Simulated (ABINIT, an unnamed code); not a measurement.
# Quasiparticle gap of Rb3Sb (Fm-3m) in ABINIT

Wanted: ground state, empty states, screening and self-energy for Rb3Sb (Fm-3m).

Calculated with ABINIT 10.8.3; LDA and many-body steps on it, plane waves.

**1. Set-up**

Symmetry: Fm-3m, No. 225, cubic system. Conventional cell: a = 8.863 Å, b = 8.863 Å, c = 8.863 Å, α = 90.00°, β = 90.00°, γ = 90.00°. Nearest to Rb lie 8 Rb at 3.84 Å. Nearest to Rb lie 4 Rb at 3.84 Å and 4 Sb at 3.84 Å. Nearest to Sb lie 8 Rb at 3.84 Å. Farther neighbours are not listed.

The cell and positions are those that the Materials Project relaxed with its own functionals (PBE, PBE+U or r2SCAN), kept fixed. Spin-orbit coupling is left out unless a step names it.

**2. Ground state**

This step: ABINIT 10.8.3; DFT, LDA, plane waves, norm-conserving pseudopotentials.

The ground-state density comes first.

Contents of run.abi:

```
acell 3*1.0 Angstrom
rprim 
  0.000000000000 4.431586290100 4.431586290100
  4.431586290100 0.000000000000 4.431586290100
  4.431586290100 4.431586290100 0.000000000000
ntypat 2
znucl 37 51
natom 4
typat 1 1 1 2
xred 
  0.000000000000 0.000000000000 0.000000000000
  0.750000000000 0.750000000000 0.750000000000
  0.250000000000 0.250000000000 0.250000000000
  0.500000000000 0.500000000000 0.500000000000
pp_dirpath "pseudos"
pseudos "Rb.upf, Sb.upf"
ecut 36
ngkpt 4 4 4
nshiftk 1
shiftk 0 0 0
kptopt 1
chksymbreak 0
nband 27
occopt 1
tolvrs 1e-10
nstep 60
prtwf 0
optforces 0
optstress 0
indata_prefix "in"
outdata_prefix "out"
tmpdata_prefix "tmp"
```

Command:

```
> OMP_NUM_THREADS=1 mpirun -n 4 abinit run.abi > log
```

Numbers of over 12 decimals in the logs are rounded to 6 here.

The log of the run:

```text
.Version 10.8.3 of ABINIT. v10.8.2 released Aug 2026.

 Symmetries : space group Fm -3 m (#225); Bravais cF (face-center cubic)
================================================================================
 Values of the parameters that define the memory need of the present run
     intxc =       0    ionmov =       0      iscf =       7    lmnmax =       6
     lnmax =       6     mgfft =      64  mpssoang =       3    mqgrid =    3001
     natom =       4  nloc_mem =       1    nspden =       1   nspinor =       1
    nsppol =       1      nsym =      48    n1xccc =    2501    ntypat =       2
    occopt =       1   xclevel =       1
-    mband =          27        mffmem =           1         mkmem =           2
       mpw =       12180          nfft =      262144          nkpt =           8
================================================================================
  Rough estimation (10% accuracy) of disk space for files :
================================================================================

--------------------------------------------------------------------------------
------------- Echo of variables that govern the present computation ------------
--------------------------------------------------------------------------------
 -outvars: echo values of preprocessed input variables --------
            acell      1.8897261259E+00  1.8897261259E+00  1.8897261259E+00 Bohr

      chksymbreak           0
             ecut      3.60000000E+01 Hartree
-          fftalg         312

              ixc       -1012
              kpt      0.00000000E+00  0.00000000E+00  0.00000000E+00
                       2.50000000E-01  0.00000000E+00  0.00000000E+00
                       5.00000000E-01  0.00000000E+00  0.00000000E+00
                       2.50000000E-01  2.50000000E-01  0.00000000E+00
                       5.00000000E-01  2.50000000E-01  0.00000000E+00
                      -2.50000000E-01  2.50000000E-01  0.00000000E+00
                       5.00000000E-01  5.00000000E-01  0.00000000E+00
                      -2.50000000E-01  5.00000000E-01  2.50000000E-01
         kptrlatt        4    0    0      0    4    0      0    0    4
          kptrlen      4.73732376E+01
P           mkmem           2
            natom           4
            nband          27
            ngfft          64      64      64
             nkpt           8
            nstep          60
             nsym          48
           ntypat           2
              occ      2.000000  2.000000  2.000000  2.000000  2.000000  2.000000
                       2.000000  2.000000  2.000000  2.000000  2.000000  2.000000
                       2.000000  2.000000  2.000000  2.000000  2.000000  2.000000
                       2.000000  2.000000  2.000000  0.000000  0.000000  0.000000
                       0.000000  0.000000  0.000000
        optforces           0
        optstress           0
            prtwf           0
            rprim      0.0000000000E+00  4.4315862901E+00  4.4315862901E+00
                       4.4315862901E+00  0.0000000000E+00  4.4315862901E+00
                       4.4315862901E+00  4.4315862901E+00  0.0000000000E+00
          spgroup         225

           tolvrs      1.00000000E-10

             xred      0.0000000000E+00  0.0000000000E+00  0.0000000000E+00
[...]
znucl       37.00000   51.00000

================================================================================

 chkinp: Checking input parameters for consistency.

================================================================================
== DATASET  1 ==================================================================
-   mpi_nproc: 4, omp_nthreads: 1 (-1 if OMP is not activated)

--- !DatasetInfo
iteration_state: {dtset: 1, }
dimensions: {natom: 4, nkpt: 8, mband: 27, nsppol: 1, nspinor: 1, nspden: 1, mpw: 12180, }
cutoff_energies: {ecut:  36.0, pawecutdg:  -1.0, }
electrons: {nelect:   4.20000000E+01, charge:   0.00000000E+00, occopt:   1.00000000E+00, tsmear:   1.00000000E-02, }

 Real(R)+Recip(G) space primitive vectors, cartesian coordinates (Bohr,Bohr^-1):
 R(1)=  0.0000000  8.3744844  8.3744844  G(1)= -0.0597052  0.0597052  0.0597052
 R(2)=  8.3744844  0.0000000  8.3744844  G(2)=  0.0597052 -0.0597052  0.0597052
 R(3)=  8.3744844  8.3744844  0.0000000  G(3)=  0.0597052  0.0597052 -0.0597052
 Unit cell volume ucvol=  1.1746385E+03 bohr^3
 Angles (23,13,12)=  6.00000000E+01  6.00000000E+01  6.00000000E+01 degrees

 getcut: wavevector=  0.0000  0.0000  0.0000  ngfft=  64  64  64
         ecut(hartree)=     36.000   => boxcut(ratio)=   2.00074

--- Pseudopotential description ------------------------------------------------
- Rb Generated using ONCVPSP code by D. R. Hamann
- 37.00000   9.00000  180309                  znucl, zion, pspdat
12 -1012 2 -1 2226                            pspcod,pspxc,lmax,lloc,mmax
     nproj     2     2     2
  pspatm : epsatm=   34.43095479
         --- l  ekb(1:nproj) -->
[...]
pspatm: atomic psp has been read  and splines computed

- Sb Generated using ONCVPSP code by D. R. Hamann
- 51.00000  15.00000  180309                  znucl, zion, pspdat
12 -1012 2 -1 1416                            pspcod,pspxc,lmax,lloc,mmax
     nproj     2     2     2
  pspatm : epsatm=   26.56042106
         --- l  ekb(1:nproj) -->
[...]
pspatm: atomic psp has been read  and splines computed

   5.45383799E+03                                ecore*ucvol(ha*bohr**3)
--------------------------------------------------------------------------------

_setup2: Arith. and geom. avg. npw (full set) are   12116.672   12116.645

================================================================================

--- !BeginCycle
iteration_state: {dtset: 1, }
solver: {iscf: 7, nstep: 60, nline: 4, wfoptalg: 0, }
tolerances: {tolvrs: 1.00E-10, }

     iter   Etot(hartree)      deltaE(h)  residm     vres2
 ETOT  1  -171.08488141481    -1.711E+02 1.029E+00 2.791E+02
 ETOT  2  -172.09228294191    -1.007E+00 1.827E-02 4.698E+02
 ETOT  3  -172.09353837802    -1.255E-03 2.602E-03 4.503E+02
 ETOT  4  -172.11958876815    -2.605E-02 2.070E-03 7.747E+00
 ETOT  5  -172.12009167602    -5.029E-04 1.164E-03 1.756E+00
 ETOT  6  -172.12016693230    -7.526E-05 1.137E-03 7.358E-01
 ETOT  7  -172.12020662907    -3.970E-05 1.526E-03 8.413E-02
 ETOT  8  -172.12021182443    -5.195E-06 1.158E-03 1.314E-03
 ETOT  9  -172.12021190336    -7.894E-08 1.145E-03 2.867E-05
 ETOT 10  -172.12021190524    -1.879E-09 3.410E-03 6.460E-07
 ETOT 11  -172.12021190530    -5.809E-11 1.025E-03 1.998E-08
 ETOT 12  -172.12021190529     1.117E-11 1.627E-03 1.664E-10
 ETOT 13  -172.12021190530    -1.290E-11 2.335E-04 3.832E-11

 At SCF step   13       vres2   =  3.83E-11 < tolvrs=  1.00E-10 =>converged.

--- !ResultsGS
iteration_state: {dtset: 1, }
comment   : Summary of ground state results
lattice_vectors:
- [  0.0000000,   8.3744844,   8.3744844, ]
- [  8.3744844,   0.0000000,   8.3744844, ]
- [  8.3744844,   8.3744844,   0.0000000, ]
lattice_lengths: [  11.84331,   11.84331,   11.84331, ]
lattice_angles: [ 60.000,  60.000,  60.000, ] # degrees, (23, 13, 12)
lattice_volume:   1.1746385E+03
convergence: {deltae: -1.290E-11, res2:  3.832E-11, residm:  2.335E-04, diffor:  0.000E+00, }
etotal    :  -1.72120212E+02
entropy   :   0.00000000E+00
fermie    :   6.98757616E-02
cartesian_stress_tensor: null
pressure_GPa: null
xred      :
- [  0.0000E+00,   0.0000E+00,   0.0000E+00, Rb]
- [  7.5000E-01,   7.5000E-01,   7.5000E-01, Rb]
- [  2.5000E-01,   2.5000E-01,   2.5000E-01, Rb]
- [  5.0000E-01,   5.0000E-01,   5.0000E-01, Sb]
cartesian_forces: null
force_length_stats: {min: null, max: null, mean: null, }

 Integrated electronic density in atomic spheres:
 ------------------------------------------------
 Atom  Sphere_radius  Integrated_density
[...]
================================================================================

 ----iterations are completed or convergence reached----

 Mean square residual over all n,k,spin=   28.951E-07; max=  23.353E-05
 reduced coordinates (array xred) for    4 atoms
       0.000000000000      0.000000000000      0.000000000000
       0.750000000000      0.750000000000      0.750000000000
       0.250000000000      0.250000000000      0.250000000000
       0.500000000000      0.500000000000      0.500000000000
 rms dE/dt=  0.0000E+00; max dE/dt=  0.0000E+00; dE/dt below (all hartree)
    1       0.000000000000      0.000000000000      0.000000000000
    2       0.000000000000      0.000000000000      0.000000000000
    3       0.000000000000      0.000000000000      0.000000000000
    4       0.000000000000      0.000000000000      0.000000000000

 cartesian coordinates (angstrom) at end:
    1      0.000000     0.000000     0.000000
    2      6.647379     6.647379     6.647379
    3      2.215793     2.215793     2.215793
    4      4.431586     4.431586     4.431586
 length scales=  1.889726125908  1.889726125908  1.889726125908 bohr
              =  1.000000000000  1.000000000000  1.000000000000 angstroms
 prteigrs : about to open file out_EIG
 Fermi (or HOMO) energy (hartree) =   0.06988   Average Vxc (hartree)=  -0.30107
 Eigenvalues (hartree) for nkpt=   8  k points:
 kpt#   1, nband= 27, wtk=  0.01563, kpt=  0.0000  0.0000  0.0000 (reduced coord)
  -0.97238   -0.93754   -0.93677   -0.91973   -0.91973   -0.91973   -0.91960   -0.91960
  -0.38951   -0.38951   -0.38951   -0.35731   -0.35731   -0.35731   -0.35015   -0.35015
  -0.35015   -0.19908    0.06378    0.06378    0.06378    0.07995    0.14961    0.14961
   0.19924    0.19924    0.19924
 prteigrs : prtvol=0 or 1, do not print more k-points.

--- !EnergyTerms
iteration_state     : {dtset: 1, }
comment             : Components of total free energy in Hartree
kinetic             :  7.47770993723130E+01
hartree             :  4.25124826978101E+01
xc                  : -4.34420953708299E+01
Ewald energy        : -9.87927309995466E+01
psp_core            :  4.64299274035071E+00
local_psp           : -1.28897701022783E+02
non_local_psp       : -2.29202593226176E+01
total_energy        : -1.72120211905303E+02
total_energy_eV     : -4.68362956689530E+03
band_energy         : -2.15446195684645E+01

== END DATASET(S) ==============================================================
================================================================================

 -outvars: echo values of variables after computation  --------
           etotal     -1.7212021191E+02
            nband          27
             nkpt           8
          spgroup         225
 [... the other variables as echoed above ...]

 Calculation completed.
```

The job ended after 32 s (4 MPI ranks of Arm Neoverse V1, shared host; peak memory 0.53 GiB; 2.1 min of CPU time).

Numbers from this step:

```
total energy               : -4683.6296 eV
gap                        : 0.2740 eV
k of the valence top       : 0.5, 0.5, 0
k of the conduction bottom : 0, 0, 0
least direct gap           : 0.4400 eV
```

The gap is indirect, with the least direct gap 0.17 eV higher.

(Part 1 of 3 ends here.)

[Paths, hosts, dates, memory and timing lines, banners, echoed tables and standing remarks are left out of the program output.]

[Logs are printed without paths, hosts, clocks, repeated set-up lines and the standing remarks that a program may print on its own settings, such as how far it seeks lower states.]

[Runs of the session that timed out or met a known fault of the program may be left out.]

[Hosts, paths, dates, database ids (printed as entryN), source tags and the programs' standing remarks are cut or masked in the printed files.]

[G0W0 gaps are taken among the corrected bands and points alone; a level outside them can change the order at an edge.]

[Where the unnamed code stands beside ABINIT at settings called matched, ABINIT's density can come from a denser mesh and the files from another edition; pairs whose starting gaps differed by over 0.03 eV were left out, so agreement reads better than it is.]
